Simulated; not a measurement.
# Bands by layer and vacuum level of the (001) face of hcp Mg (5-atom slab)

Aim: the bands that angle-resolved photoemission would see on the (001) face of hcp Mg (5-atom slab), and the vacuum level.

What experiments report for this system:
- Work function, clean Mg(0001) work function: 3.84 eV (clean Mg surface, quoted literature value; literature value quoted for comparison; surface orientation of the measured sample not stated explicitly). Quoted in “O adsorption and incipient oxidation of the Mg(0001) surface”, 2003, arxiv:cond-mat/0307038.
- Relaxation, expansion of first interlayer distance relative to bulk spacing: 1.7 % (clean Mg(0001), quoted literature value; literature value quoted for comparison; temperature not stated). Quoted in “O adsorption and incipient oxidation of the Mg(0001) surface”, 2003, arxiv:cond-mat/0307038.

Method: DFT, PBEsol, plane-wave PAW, scalar-relativistic; PAW set soft_1.

### Step 1. The starting structure

The cell holds 5 atoms: 5 Mg. Cell: a = 3.209 Å, b = 3.209 Å, c = 24.423 Å, α = 90.0°, β = 90.0°, γ = 60.0°. It derives from Mg. How the cell was made: stoichiometric; both faces alike; layers: 5. Regions: L1, 1 atom (1 Mg); L2, 1 atom (1 Mg); L3, 1 atom (1 Mg); rest, 2 atoms (2 Mg). Vacuum lies along c.

### Step 2. Relaxing the atoms

Levels and vacuum steps follow bond lengths, so the atoms are relaxed first. 1 atoms are held to stand for the bulk.

The input, input.yaml:

```yaml
crystal:
  lattice:
    - [3.209, 0.0, 0.0]
    - [1.6045, 2.7790755207, 0.0]
    - [0.0, 0.0, 24.422832]
  atoms:
    - { symbol: Mg, position: [0.0, 0.0, 0.713382952] }
    - { symbol: Mg, position: [0.666666667, 0.666666667, 0.606691476] }
    - { symbol: Mg, position: [0.0, 0.0, 0.5] }
    - { symbol: Mg, position: [0.666666667, 0.666666667, 0.393308524] }
    - { symbol: Mg, position: [0.0, 0.0, 0.286617048] }
kpoints:
  mp_grid: { grid: [12, 12, 1] }
scf:
  occupations: { method: fermi_dirac, width: 0.05 }
  n_extra_bands: 8
hamiltonian:
  xc: pbesol
  pseudopotentials: { kind: paw, paw: { folder: soft_1 }, xc_functional: pbe }
output:
  forces: true
  write_potential: true
  volumetric_format: []
relax:
  f_tol: 0.03
  max_steps: 45
  constraints: [{ sites: [2] }]
```

Command:

```console
> dft run input.yaml --threads 4 --pin off --max-ram 11264MiB --backend cpu --events-out ev --progress --plain --runs-dir out
```

Numbers of over 12 decimals in the logs are rounded to 6 here.

What it wrote:

```text
scf.n_extra_bands = 8 over 25 filled bands (N_el = 50.0): the run solves 33 bands
Engine: dft, x86_64-unknown-linux-gnu
Pseudopotentials: kind: paw
Pseudopotential: Mg, paw, valence charge 10, recommended cutoff 420 eV (normal), soft_1/Mg.paw
Functional definition: PBEsol
  exchange = pbesol_x
  correlation = pbesol_c
Crystal: 5 atoms, lattice volume = 217.804 Å³
Basis set: ecut = 420 eV, 4317 PW (Γ), exchange–correlation on 48×48×360 points (8 copies of the dense FFT grid, shifted against one another)
Bands: 33, of which v1, the nominal top of the filled ones, is band 25 counted from 1 (24 counted from 0)
Symmetry: 12 space group operations
Space group: P-6m2 (ITA 187), of the structure as read, at distance tolerance 6.0e-5 Å
k-points: 19 of 144 (time reversal used)
Non-local potential: Mg, projectors of the file, l = 0: 3, l = 1: 2, l = 2: 1
PAW form: soft (Blöchl's): semilocal exchange-correlation on the pseudo side does not see the compensation charge
PAW frozen core: Mg, regenerated for the run's functional, and the local potential with it (the file was generated under x = pbe(κ = 0.804, μ = 0.219515), c = pbe(β = 0.066725))
PAW one-centre angular grid: Mg, 110 points (default); XC on 64 Gauss nodes
Initial density: superposition of atomic densities (neutral atoms: chi_scale 0, normalization atom)
Initial wavefunctions: pseudopotential atomic-orbital guess
Functional: x = pbesol(κ = 0.804, μ = 0.123457), c = pbesol(β = 0.046)
SCF iter   1: F=—  HF=-9559.779651 eV  |F-HF|=—  |Δ(HF+E_count)|=         —  Δρ=1.15e-2  dr2=2.27e0  ethr=3.10e-3  ⟨swp⟩=9.8  Hψ=3389  notcnv=0  defer=7
preconditioner: auto → LDOS  [metal: Δε(μ)=0.072 eV  Ē_g=5.722 eV  σ=0.050 eV  W_gap=0.34  n_scr=16 (ndim 8)  ℏωp=8.0 eV  f_vac=0.409  D(μ)=3.38/eV (n_scr^D=12)  β→1.0]
SCF iter   2: F=—  HF=-9559.557447 eV  |F-HF|=—  |Δ(HF+E_count)|=   2.22e-1  Δρ=3.65e-3  dr2=1.54e-1  ethr=3.10e-3  ⟨swp⟩=2.1  Hψ=890  notcnv=0  defer=31
SCF iter   3: F=—  HF=-9559.555923 eV  |F-HF|=—  |Δ(HF+E_count)|=   1.52e-3  Δρ=1.28e-3  dr2=4.64e-3  ethr=3.08e-4  ⟨swp⟩=2.2  Hψ=712  notcnv=0  defer=31
SCF iter   4: F=—  HF=-9559.554051 eV  |F-HF|=—  |Δ(HF+E_count)|=   1.87e-3  Δρ=2.81e-4  dr2=3.08e-4  ethr=9.29e-6  ⟨swp⟩=2.4  Hψ=1186  notcnv=0  defer=31
SCF iter   5: F=-9559.553980 eV  HF=-9559.553988 eV  |F-HF|=7.45e-6  |Δ(HF+E_count)|=   6.28e-5  Δρ=6.06e-5  dr2=1.70e-5  ethr=4.50e-8  ⟨swp⟩=10.6  Hψ=4590  notcnv=0
SCF 1 converged in 5 iterations: F = -9559.553980 eV  dr2 = 1.70e-5
  greatest PAW one-centre occupation: 1.000 electrons in one spin orbital (limit 2), on the Mg atom at site 2 (counted from 0), in its partial waves of l = 0
relax step   1: F+E_penalty+E_count = -9559.55398041 eV  Δ(F+E_penalty+E_count) = +0.000e0 eV  max|allowed force component| = 6.213e-2 eV/Å  Δτ_max = 0.0000 Å  (5 SCF iters, dr2 threshold 2.25e-5 eV, accepted)
Initial density: handed on by an earlier stage of this run
Initial wavefunctions: those handed on with the density
iter 1 solved again at ethr=1.60e-5 eV; its pass at ethr=3.10e-3 eV (dr2=8.02e-3 eV) is discarded
SCF iter   1: F=—  HF=-9559.556339 eV  |F-HF|=—  |Δ(HF+E_count)|=         —  Δρ=4.74e-4  dr2=8.20e-3  ethr=1.60e-5  ⟨swp⟩=2.1  Hψ=2265  notcnv=0  defer=32
preconditioner: auto → LDOS  [metal: Δε(μ)=0.062 eV  Ē_g=5.569 eV  σ=0.050 eV  W_gap=0.28  n_scr=16 (ndim 8)  ℏωp=8.0 eV  f_vac=0.413  D(μ)=3.04/eV (n_scr^D=12)  β→1.0]
SCF iter   2: F=—  HF=-9559.555933 eV  |F-HF|=—  |Δ(HF+E_count)|=   4.06e-4  Δρ=1.23e-4  dr2=2.67e-4  ethr=1.60e-5  ⟨swp⟩=1.3  Hψ=612  notcnv=0  defer=32
SCF iter   3: F=—  HF=-9559.555924 eV  |F-HF|=—  |Δ(HF+E_count)|=   9.05e-6  Δρ=3.31e-5  dr2=1.73e-5  ethr=5.34e-7  ⟨swp⟩=1.8  Hψ=650  notcnv=0  defer=32
SCF iter   4: F=—  HF=-9559.555860 eV  |F-HF|=—  |Δ(HF+E_count)|=   6.37e-5  Δρ=6.54e-6  dr2=2.07e-7  ethr=3.46e-8  ⟨swp⟩=2.0  Hψ=699  notcnv=0  defer=32
SCF iter   5: F=-9559.555860 eV  HF=-9559.555860 eV  |F-HF|=9.75e-10  |Δ(HF+E_count)|=   2.64e-8  Δρ=1.33e-6  dr2=7.91e-9  ethr=2.00e-10  ⟨swp⟩=10.0  Hψ=3518  notcnv=0
SCF 2 converged in 5 iterations: F = -9559.555860 eV  dr2 = 7.91e-9
relax step   2: F+E_penalty+E_count = -9559.55586049 eV  Δ(F+E_penalty+E_count) = -1.880e-3 eV  max|allowed force component| = 9.626e-3 eV/Å  Δτ_max = 0.0312 Å  (5 SCF iters, accepted)
NSCF: frozen V_eff on 19 k-points
the band table was solved once a step of the walk had ended and its energy, with any forces and stress, was formed, with the checks that follow a solve (3637 applications of the Hamiltonian). They found nothing against the state; the energy, forces and stress were not computed again (output.eigenvalues in the input reference)
WARN: The output density's exchange-correlation potential varies sharply where the density is thin. Do not read a vacuum level from v_tot or v_xc, or from such a field of the output density. On a cell that repeats whose density bears no net charge and no dipole along the vacuum's axis use v_es (v_loc + v_h of the components); under efield.dipole_correction with no amplitude use v_es + v_field, which holds any externa [...]
SCF converged after 5 iterations
Free energy (F): -9559.555860 eV
Harris-Foulkes:  -9559.555860 eV  (|F-HF|=9.75e-10)
Internal energy: -9559.531343 eV  (E = F + TS)
E sigma→0 (E₀):  -9559.543602 eV
Entropy (-TS):   -0.024517 eV (-4.903 meV/atom)
Fermi energy:    1.195893 eV
--- Per-component energies (eV) ---
  E_band       = -2002.837431
  E_kinetic    = 344.020309
  E_local      = -32161.251872  (includes V_loc(G=0)·N_el)
  E_nonlocal   = 980.424714
  E_hartree    = 14606.865448
  E_xc         = -126.716360
  E_vxc        = -164.174593  (∫ρ·V_xc dr)
  E_paw        = -1451.161286  (= ΣΔE_a)
  E_vpaw       = -215.596381  (= ΣTr[D̂ρ^β])
  E_aug_tail   = -0.000725  (compensation charges beyond the density's cutoff)
  E_ewald      = 8247.994116
  E_core_change = 0.294312  (= ΣΔE_core)
  E_smearing   = -0.024517  (= −TS)
  E_closure    = 0.000000  (closes the sum)
  Σ components = -9559.555860   (vs F -9559.555860, Δ=0.00e0)
--- Forces (eV/Å), atoms counted from 1 ---
  atom   1  Mg    -0.00000000     0.00000000     0.00225010
  atom   2  Mg     0.00000000    -0.00000000    -0.00962556
  atom   3  Mg     0.00000000     0.00000000     0.00000000
  atom   4  Mg     0.00000000    -0.00000000     0.00962556
  atom   5  Mg    -0.00000000     0.00000000    -0.00225010
  max |Σ_I F_I| component: 9.25e-18 eV/Å
--- Band table (eV; the first three rows and the last of 19) ---
  k-point 0: bands = [... 21 lower, -4.9421, -4.0554, -2.8558, -1.3091, 0.1126, 2.0380, 3.6300, 4.5290, ... 4 higher]
  k-point 1: bands = [... 21 lower, -4.8071, -3.9214, -2.7230, -1.1769, 0.2384, 2.1649, 3.7570, 4.6606, ... 4 higher]
  k-point 2: bands = [... 21 lower, -4.4033, -3.5207, -2.3258, -0.7823, 0.6159, 2.5412, 4.1311, 5.0525, ... 4 higher]
  k-point 18: bands = [... 21 lower, 0.7593, 0.7958, 1.1371, 1.2542, 1.3895, 1.7154, 2.0600, 2.9480, ... 4 higher]
--- Relaxed structure (2 steps of the walk, 2 accepted, 0 SCFs on fresh bases) ---
  F+E_penalty+E_count = -9559.55586049 eV   max|allowed force component| = 9.626e-3 eV/Å
  atoms:
    - { symbol: Mg, position: [0, 0, 0.712529] }
    - { symbol: Mg, position: [0.666667, 0.666667, 0.605415] }
    - { symbol: Mg, position: [0.0, 0.0, 0.500000] }
    - { symbol: Mg, position: [0.666667, 0.666667, 0.394585] }
    - { symbol: Mg, position: [0, 0.0, 0.287471] }
```

Wall time 4.5 s (4 threads of Intel Xeon Platinum 8375C at 2.90GHz (Ice Lake), shared host); peak memory 0.59 GiB; 13 s of CPU time.

The steps of the relaxation:

```
step  energy less that of the first step (eV)  largest force component (eV/Å)
   1                                   0.0000                          0.0621
   2                                  -0.0019                          0.0096
```

Forces are held to the 12 operations that the run works with; a distortion that breaks them can't arise in this run.

The atoms that moved most (Å):

```
atom     dx     dy      dz  length
 Mg2  0.000  0.000  -0.031   0.031
 Mg4  0.000  0.000   0.031   0.031
 Mg1  0.000  0.000  -0.021   0.021
 Mg5  0.000  0.000   0.021   0.021
```

Final coordinates:

```xyz
5
Lattice="3.2090 0.0000 0.0000 1.6045 2.7791 0.0000 0.0000 0.0000 24.4228" Properties=species:S:1:pos:R:3
Mg    0.0000    0.0000   17.4020
Mg    3.2090    1.8527   14.7859
Mg    0.0000    0.0000   12.2114
Mg    3.2090    1.8527    9.6369
Mg    0.0000    0.0000    7.0209
```

This step gave:

```
free energy               : -9559.5559 eV
energy at zero smearing   : -9559.5436 eV
smearing term TS          : 0.02452 eV
Fermi energy              : 1.196 eV
symmetry operations       : 12
work function, upper face : 3.810 eV
work function, lower face : 3.810 eV
```

The relaxation ends 0.4 meV an atom lower, with a largest force component of 0.0096 eV/Å on the free atoms.

### Step 3. Bands by layer

The main run: bands along the zone's path, each state's share in the top and middle regions, the DOS and the planar potential.

The input, input.yaml:

```yaml
crystal:
  lattice:
    - [3.209, 0.0, 0.0]
    - [1.6045, 2.7790755207, 0.0]
    - [0.0, 0.0, 24.422832]
  atoms:
    - { symbol: Mg, position: [0.0, 0.0, 0.712528707] }
    - { symbol: Mg, position: [0.6666666667, 0.6666666667, 0.605414816] }
    - { symbol: Mg, position: [0.0, 0.0, 0.5] }
    - { symbol: Mg, position: [0.6666666667, 0.6666666667, 0.394585184] }
    - { symbol: Mg, position: [0.0, 0.0, 0.287471293] }
kpoints:
  mp_grid: { grid: [12, 12, 1] }
scf:
  occupations: { method: fermi_dirac, width: 0.05 }
  n_extra_bands: 8
hamiltonian:
  xc: pbesol
  pseudopotentials: { kind: paw, paw: { folder: soft_1 }, xc_functional: pbe }
output:
  forces: true
  write_potential: true
  volumetric_format: []
  dos:
    projected: true
    de: 0.05
    e_range: [-30, 12]
    method: { smearing: { sigma: 0.15, scheme: gaussian } }
  eigenstates:
    kpoints:
      - [-0.33333333, 0.33333333, 0.0]
      - [-0.36666667, 0.31666667, 0.0]
      - [-0.4, 0.3, 0.0]
      - [-0.43333333, 0.28333333, 0.0]
      - [-0.46666667, 0.26666667, 0.0]
      - [0.5, 0.25, 0.0]
      # [... 40 more points ...]
      - [-0.36666667, 0.26666667, 0.0]
      - [-0.35, 0.3, 0.0]
    e_range: [-8.0, 4.0]
    unfold:
      supercell_matrix: [[1, 0, 0], [0, 1, 0], [0, 0, 1]]
      layers:
        axis: 3
        edges: [0.12369, 0.341028, 0.446442, 0.553558, 0.658971, 0.876309]
```

What it wrote:

```text
[...]
Crystal: 5 atoms, lattice volume = 217.804 Å³
Basis set: ecut = 420 eV, 4317 PW (Γ), exchange–correlation on 48×48×360 points (8 copies of the dense FFT grid, shifted against one another)
Bands: 33, of which v1, the nominal top of the filled ones, is band 25 counted from 1 (24 counted from 0)
Symmetry: 12 space group operations
[...]
k-points: 19 of 144 (time reversal used)
[...]
SCF iter   1: F=—  HF=-9559.787496 eV  |F-HF|=—  |Δ(HF+E_count)|=         —  Δρ=1.15e-2  dr2=2.36e0  ethr=3.10e-3  ⟨swp⟩=9.9  Hψ=3440  notcnv=0  defer=4
[...]
SCF iter   7: F=-9559.555860 eV  HF=-9559.555860 eV  |F-HF|=1.41e-8  |Δ(HF+E_count)|=   2.86e-7  Δρ=3.02e-6  dr2=3.96e-8  ethr=2.00e-10  ⟨swp⟩=17.4  Hψ=4560  notcnv=0
SCF 1 converged in 7 iterations: F = -9559.555860 eV  dr2 = 3.96e-8
[...]
NSCF: frozen V_eff on 48 k-points
[...]
SCF converged after 7 iterations
Free energy (F): -9559.555860 eV
[...]
Internal energy: -9559.531342 eV  (E = F + TS)
E sigma→0 (E₀):  -9559.543601 eV
Entropy (-TS):   -0.024519 eV (-4.904 meV/atom)
Fermi energy:    1.195744 eV
[...]
--- Forces (eV/Å), atoms counted from 1 ---
  atom   1  Mg    -0.00000000     0.00000000     0.00224497
  atom   2  Mg    -0.00000000     0.00000000    -0.00959560
  atom   3  Mg     0.00000000     0.00000000     0.00000000
  atom   4  Mg    -0.00000000     0.00000000     0.00959560
  atom   5  Mg    -0.00000000     0.00000000    -0.00224497
  max |Σ_I F_I| component: 2.54e-17 eV/Å
--- Band table (eV; the first three rows and the last of 19) ---
  k-point 0: bands = [... 21 lower, -4.9423, -4.0555, -2.8560, -1.3093, 0.1124, 2.0379, 3.6299, 4.5293, ... 4 higher]
  k-point 1: bands = [... 21 lower, -4.8072, -3.9215, -2.7231, -1.1770, 0.2382, 2.1648, 3.7569, 4.6609, ... 4 higher]
  k-point 2: bands = [... 21 lower, -4.4035, -3.5208, -2.3260, -0.7824, 0.6158, 2.5411, 4.1310, 5.0528, ... 4 higher]
  k-point 18: bands = [... 21 lower, 0.7591, 0.7957, 1.1369, 1.2540, 1.3894, 1.7153, 2.0599, 2.9478, ... 4 higher]
```

Elapsed: 6.1 s, on 4 threads; peak memory 0.68 GiB.

Reading the cycles: dr2 is the Hartree energy of the density residual (eV), the measure of convergence; HF is the Harris–Foulkes estimate of the energy, which meets the free energy F at convergence.

Numbers from this step:

```
zero of energy                                 : Fermi level
share of occupied states in no projected shell : 0.2678 of the occupied states in the window
DOS at the Fermi level                         : 2.905 states/eV/cell
work function, upper face                      : 3.811 eV
work function, lower face                      : 3.811 eV
```

A(k,E), total over k along the path and E. Zero: Fermi level.

Ten even steps from '_' (0.01 eV⁻¹) to '@' (4.63 eV⁻¹), each cell a mean:
```
--**++--**--____::::..........::::__..++::..--::......++==--
++====##**::::______::::::::::..____..::::::::--==++++--++++
**--##%%--__..::..________________::::::--==----::....::--**
::++++--::______::::..________::::..__..++----..__..::**==::
====++::__::______..::::::::::..______::--++::--==++++--**++
%%%%==::..__::______________________::....--------::::--++##
@@++::__::....::..________________::..__::::------------++@@
##--..::__::..__::::..______..::::..__::..::--------==++##%%
::--::....__::..__..::::::::::..____::....::==++==++**##++..
__::::::::..__::..______________..::..__::..--****##**--..__
__..--::..::..__..::..______..::::____::..::::++++--..______
____::::::..::..____..::::::::..____::..::::--..____________
______--::::..::..______________..::....::--::______________
______..--::::__::::..______..::::....::::::________________
________::--::::__..::::--::::..__::::::--..________________
__________::--..::..__________..::::::--..__________________
____________----..::--::::::::::..::--..____________________
____________..----::..........::----..______________________
________________------------------..________________________
__________________::----------::____________________________
______________________......________________________________
____________________________________________________________
```
Columns: k along the path (Å⁻¹) from 0 to 3.09; rows upwards: E (eV) from -7.7 to 3.07.

A(k,E), top over k along the path and E. Zero: Fermi level.

Ten even steps from '_' (0.00 eV⁻¹) to '@' (0.99 eV⁻¹), each cell a mean:
```
==****==**::____--==::......::----....++--::--::......++==--
++==++%%==::::____..::======--..____..::------==++**++--++++
**==%%##::__..--..______________..--::::--==------::..::==##
--**++::::..____----..______..::--..__..==--==......::**==::
++==--....--______..----------::______::--++::==++****--****
@@##--::....::..____________________::....--====--::--==++@@
##==::..::....--..______________..--..__::::--==========++##
--::::::__::..__::--..______..::--..__::..::----==++++++++--
__::::....__::..__..::--------..__..::....::==++++++**==::__
__..::::::..__::::______________..::..__::..--==++==--..____
____::::..::..__::--::..__....--::____::..--::::::..________
____..::--..::..____::------::..____::..::::::______________
______..::--..::..______________..--..::::::________________
________::::::..::--..______..::--..::::::..________________
________..::::--....::--------..__::--::..__________________
__________..::::--::__________..--::::::____________________
____________..::..------::------..::::______________________
______________..::::..::::::..::--..________________________
________________..::----::----::..__________________________
____________________............____________________________
____________________________________________________________
____________________________________________________________
```
Columns: k along the path (Å⁻¹) from 0 to 3.09; rows upwards: E (eV) from -7.7 to 3.07.

A(k,E), middle over k along the path and E. Zero: Fermi level.

Ten even steps from '0' (0.00 eV⁻¹) to '9' (1.16 eV⁻¹), each cell a mean:
```
244233000100000110041111001432
444462100001111000112112234244
434630010000000001122312111225
243310001100000110013221001421
425201000011111000013322233254
464110100000000000110132212354
861011010000000001002223333336
821101001100000110010222333249
222100100011111000100143222661
031210011000000001001134468410
012111001110001110010216741000
002120100011111000102121000000
000312010000000001011120000000
000121201100000110121300000000
000021120011111002213100000000
000003113100000122021000000000
000001311232223211220000000000
000000131001111013200000000000
000000013211111231000000000000
000000000243334300000000000000
000000000001110000000000000000
000000000000000000000000000000
```
Columns: k along the path (Å⁻¹) from 0 to 3.09; rows upwards: E (eV) from -7.7 to 3.07.

[end of part 1 of 2]

[Logs are printed without paths, hosts, clocks, repeated set-up lines and the standing remarks that a program may print on its own settings, such as how far it seeks lower states.]

[Hosts, paths, dates, database ids (printed as entryN), source tags and the programs' standing remarks are cut or masked in the printed files.]

[Maps of the electrostatic potential energy from the program leave out the sawtooth potential of an applied field or a dipole correction, so their vacuum need not be flat; work functions include it.]
